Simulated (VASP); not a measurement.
# Bulk modulus and pressure derivative of NiGe from a normalised-stress plot, tested on a withheld volume

## What is wanted

Orthorhombic nickel monogermanide serves as a contact metal on germanium. A group that models stress around such a contact, or plans a compression experiment, needs the bulk modulus B₀ and its pressure derivative B′. Here both are drawn from the computed pressures of six runs at different volumes. A seventh run is withheld, and the fitted law must predict its pressure.

## The model

The Eulerian strain, positive in compression, is

f = [(V₀/V)^(2/3) − 1]/2

where V₀ is the volume of zero pressure. The energy is expanded in f and cut after the cubic term, which is the main approximation:

E = E₀ + (9/2) B₀V₀ f² [1 + (B′ − 4) f]

With P = −(dE/df)(df/dV) and df/dV = −(1 + 2f)^(5/2)/(3V₀), this gives

P = 3B₀ f (1 + 2f)^(5/2) [1 + (3/2)(B′ − 4) f]

Dividing out the known factor defines the normalised stress F:

F = P/[3f (1 + 2f)^(5/2)] = B₀ + (3/2) B₀ (B′ − 4) f

Plotted against f, this is a straight line. Its intercept is B₀, and its slope is positive when B′ exceeds 4. The strains here stay near 0.02 or below, so a cubic energy should be enough, and any bend in the plot would show where it is not.

| quantity | symbol | value | unit | origin |
| --- | --- | --- | --- | --- |
| volume an atom at the scale 0.98 | V(-) | 13.7547 | Å³ | computed [1] |
| pressure there (a third of the trace of the stress) | P(-) | 2.781 | GPa | computed [1] |
| volume an atom at the scale 1 | V_c | 14.0354 | Å³ | computed [1] |
| pressure there (a third of the trace of the stress) | P_c | −0.027 | GPa | computed [1] |
| volume an atom at the scale 1.02 | V(+) | 14.3161 | Å³ | computed [1] |
| pressure there (a third of the trace of the stress) | P(+) | −2.528 | GPa | computed [1] |
| volume an atom of the withheld run | V^* | 14.5968 | Å³ | from the cell |

[1] Computed: VASP 6.6.1, plane waves and PAW, Kohn-Sham DFT, RPBE.

## Fixing the zero of pressure

V₀ must be known before any strain can be formed. It comes from a parabola of P in V through the three middle runs. The slope at the middle run is

D₁ = (P₊ − P₋)/(V₊ − V₋) = (−2.528 − 2.781)/(14.3161 − 13.7547) = −9.457 GPa/Å³

and the curvature is

D₂ = 2 [(P₊ − P_c)/(V₊ − V_c) − (P_c − P₋)/(V_c − V₋)]/(V₊ − V₋)

D₂ = 2 × [(−2.528 + 0.027)/(14.3161 − 14.0354) − (−0.027 − 2.781)/(14.0354 − 13.7547)]/(14.3161 − 13.7547) = 3.90 GPa/Å⁶

The parabola crosses zero at

V₀ = V_c − P_c/D₁ − D₂ (P_c/D₁)²/(2D₁)

V₀ = 14.0354 − 0.002855 + 3.90 × 8.151×10⁻⁶/(2 × 9.457) = 14.0325 Å³ per atom

## The line

The middle run is left out of the line: P and f both nearly vanish there, and their ratio would mostly report the error in V₀. For the most compressed run, f = 0.02098 and

F = 9.502/[3 × 0.02098 × (1 + 2 × 0.02098)^(5/2)] = 136.2 GPa

The other rows follow in the same way.

Runs in the fit, with the Eulerian strain and the normalised stress; u = 100f less its mean, w = F less its mean; the sums of the last two columns are S_xx and S_xy (computed: VASP 6.6.1, plane waves and PAW, Kohn-Sham DFT, RPBE):

| V (Å³ an atom) | P (GPa) | 100f | F (GPa) | u | w | u² | u·w |
| --- | --- | --- | --- | --- | --- | --- | --- |
| 13.1933 | 9.502 | 2.098 | 136.2 | 1.7848 | 3.08 | 3.186 | 5.497 |
| 13.4740 | 5.941 | 1.372 | 134.9 | 1.0588 | 1.78 | 1.121 | 1.885 |
| 13.7547 | 2.781 | 0.671 | 133.6 | 0.3578 | 0.48 | 0.128 | 0.172 |
| 14.3161 | −2.528 | −0.663 | 131.4 | −0.9762 | −1.72 | 0.953 | 1.679 |
| 14.8775 | −6.739 | −1.912 | 129.5 | −2.2252 | −3.62 | 4.952 | 8.055 |
| sum |  | 1.566 | 665.6 |  |  | 10.340 | 17.288 |
| mean |  | 0.3132 | 133.12 |  |  |  |  |

The least-squares slope, per unit of 100f, is

b = S_xy/S_xx = 17.288/10.340 = 1.67 GPa

The intercept is the bulk modulus:

B₀ = 133.12 − 1.67 × 0.3132 = 132.60 GPa

Since dF/df = 100b, the pressure derivative is

B′ = 4 + 2 × 100 × 1.67/(3 × 132.60) = 4.84

Residuals of the line, F less (intercept + slope × 100f) (arithmetic):

| 100f | F | line | residual |
| --- | --- | --- | --- |
| 2.098 | 136.2 | 136.10 | 0.10 |
| 1.372 | 134.9 | 134.89 | 0.01 |
| 0.671 | 133.6 | 133.72 | −0.12 |
| −0.663 | 131.4 | 131.49 | −0.09 |
| −1.912 | 129.5 | 129.41 | 0.09 |

Squaring the residuals, adding them, dividing by 5 − 2 = 3 and taking the root gives a scatter s = 0.12 GPa.

The table puts the outer rows above the line and the two rows nearest V₀ below it, but rounding the last digit of 100f in these two rows can alone move F by about 0.1 GPa. If the strain is carried to one more digit, the row at −0.663 moves onto the line, while the row at 0.671 stays below it. A fourth-order term would push the two rows the same way, and an error in V₀ would push them opposite ways. The residuals cannot tell these causes apart, and they establish neither.

## The withheld volume

At V∗ = 14.5968 Å³ per atom,

100f∗ = 100 × [(14.0325/14.5968)^(2/3) − 1]/2 = −1.297

The factor that turns F back into pressure is

c∗ = 3f∗ (1 + 2f∗)^(5/2) = 3 × (−0.01297) × (1 − 2 × 0.01297)^(5/2) = −0.03644

The predicted pressure is

P∗ = c∗ (B₀ + b × 100f∗) = −0.03644 × (132.60 − 1.67 × 1.297) = −4.753 GPa

With B′ held at 4 the line is level, and the prediction becomes

P₂∗ = −0.03644 × 132.60 = −4.832 GPa

The standard error of F for a new run at this strain is

σ_pred = s √[1 + 1/5 + (−1.297 − 0.3132)²/10.340] = 0.12 × √(1 + 0.2 + 0.2507) = 0.14 GPa

As a pressure, this is

σ_P = 0.03644 × 0.14 = 0.0051 GPa

| quantity | estimate | reference | unit | estimate less reference |
| --- | --- | --- | --- | --- |
| pressure at the withheld volume, third-order line | −4.753 | −4.766 (a) | GPa | +0.013 (+0.3 %) |
| pressure there, second order (B' = 4) | −4.832 | −4.766 (a) | GPa | −0.066 (−1.4 %) |
| bulk modulus, against a third-order fit to the total energies of all seven volumes | 132.60 | 130.8 (b) | GPa | +1.8 (+1.4 %) |
| pressure derivative, against that fit | 4.84 | 4.78 (b) | – | +0.060 (+1.3 %) |
| volume of zero pressure, against the minimum of that fit | 14.0325 | 14.090 (b) | Å³ | −0.057 (−0.4 %) |

(a) Full calculation of the withheld volume, by VASP 6.6.1, plane waves and PAW, Kohn-Sham DFT, RPBE.

(b) Full calculation: VASP 6.6.1, plane waves and PAW, Birch-Murnaghan fit, RPBE.

## How far the result holds

**The prediction.** The third-order line misses the withheld pressure by 0.3 %, and the level line misses by 1.4 %, so the slope earns its place. This is an interpolation, the easier test of a fitted law.

The miss is still about 2.5 standard errors. In terms of F, the withheld run lies 0.36 GPa above the line, while its neighbours on either side lie within 0.1 GPa of it. The pressures themselves show an irregularity at the expanded end. The seven volumes are equally spaced, and the drop in pressure from one run to the next shrinks by about 0.40, 0.35, 0.31 and 0.26 GPa up to the withheld run. The next shrinkage should be smaller again, by about 0.04 GPa, but it is not. Raising the withheld pressure by about 0.01 GPa would restore a steady trend, and so would lowering that of the most expanded run by about 0.04 GPa. The differences therefore do not single out one of these two runs, but they show that irregularities of this size are enough to explain a miss as small as the one found.

**The zero of pressure.** The energy fit puts its minimum 0.057 Å³ per atom higher. Through D₁, this is a disagreement of about half a GPa between stresses and energies, far larger than the miss at the withheld volume. The withheld test cannot reveal it, since all its pressures come from the stress.

A finite plane-wave basis shifts the stress in this direction. The smearing matters little: the stress belongs to the free energy and the fit uses energies extrapolated to zero smearing, but the full calculation shows that this changes the pressure by less than a hundredth of a GPa.

**The modulus.** The same offset is large enough to account for the difference in B₀. The stress result refers to a smaller volume, and half a GPa times B′ makes the crystal stiffer there by roughly 2.5 GPa, against the 1.8 GPa found. The two values of B′ agree: their difference would tilt the ends of the line by only about a quarter of a GPa.

**The k-point mesh.** All seven runs share one mesh of k-points, which is rather coarse for a metal, and no series with a denser mesh is included here. An error from the mesh that varies smoothly with volume would show neither in the scatter s nor in the withheld test. The energy fit is no check on it, since its energies come from the same runs.

**Against the real crystal.** RPBE tends to make crystals too large and too soft, and the modulus is sensitive to such an error. Near V₀ it falls by about B′ percent for each percent of added volume, here 4.84 × 1 % = 4.8 %. A volume only a few percent too large would therefore put B₀ off by more than a tenth, far more than any difference in the table above. No measured volume is set beside V₀ here, so the size of this error remains open.

Scaling the cell at fixed shape and fixed fractional positions acts the other way and makes the crystal too stiff, since under hydrostatic pressure the axial ratios and the free atomic coordinates of this structure would relax. Nothing here shows that the two errors cancel.

## What would do better

The first step is to raise the plane-wave cutoff until the zero of stress and the minimum of energy coincide. The second is to repeat the series with denser meshes of k-points until B₀ and B′ no longer change. The third is to relax shape and positions at each volume. X-ray diffraction under hydrostatic pressure would then test the functional itself.

## Using the number

The plot gives B₀ = 133 GPa and B′ = 4.8. These belong to the RPBE crystal at its own volume, and the small miss at the withheld volume says nothing about their error for real NiGe. Before B₀ is used, V₀ should be compared with a measured volume per atom. As a first correction, the modulus is raised by about 4.8 % for each percent by which V₀ is the larger. The errors from the functional at a given volume, the fixed shape and the mesh remain.

For a compression experiment, the uncorrected value means a volume change of about three quarters of a percent for the first GPa. A percentage error in B₀ changes that shift by about the same share. The value can therefore guide a first choice of pressure range, but it cannot make NiGe a pressure gauge. Below 1 GPa, the pressure itself alters the modulus through B′ by less than about 4 %, which can be dropped in such a rough estimate; the correction for volume cannot.

In a contact model, B₀ fixes only the response to a change of volume. An isotropic estimate of film stress also needs Poisson's ratio, and with that ratio held fixed the stress carries the full percentage error of B₀. Since that error is not known here, the value serves for a rough comparison of layouts and not for setting a stress limit. A stress limit, or a film with a preferred orientation, calls for the full elastic tensor, either measured or computed and checked against experiment.

Wall times in the study that this comes from, which may hold more runs than are used here (VASP, RPBE, spin-polarised, NiGe, 8 atoms, cutoff 410 eV), all on 4 MPI ranks of Intel Xeon 6975P-C (Granite Rapids), shared host:

| run | k-mesh | runs | wall time |
| --- | --- | --- | --- |
| cell relaxation | 4×7×4 | 2 | 34 s to 9.4 min each |
| SCF | 4×7×4 | 8 | 33 to 41 s each |
| SCF and bands | 4×7×4 | 1 | 2.1 min |
| SCF and DOS | 6×10×6 | 1 | 1.9 min |

[Starting structures of one or more of these runs were taken from the Crystallography Open Database.]
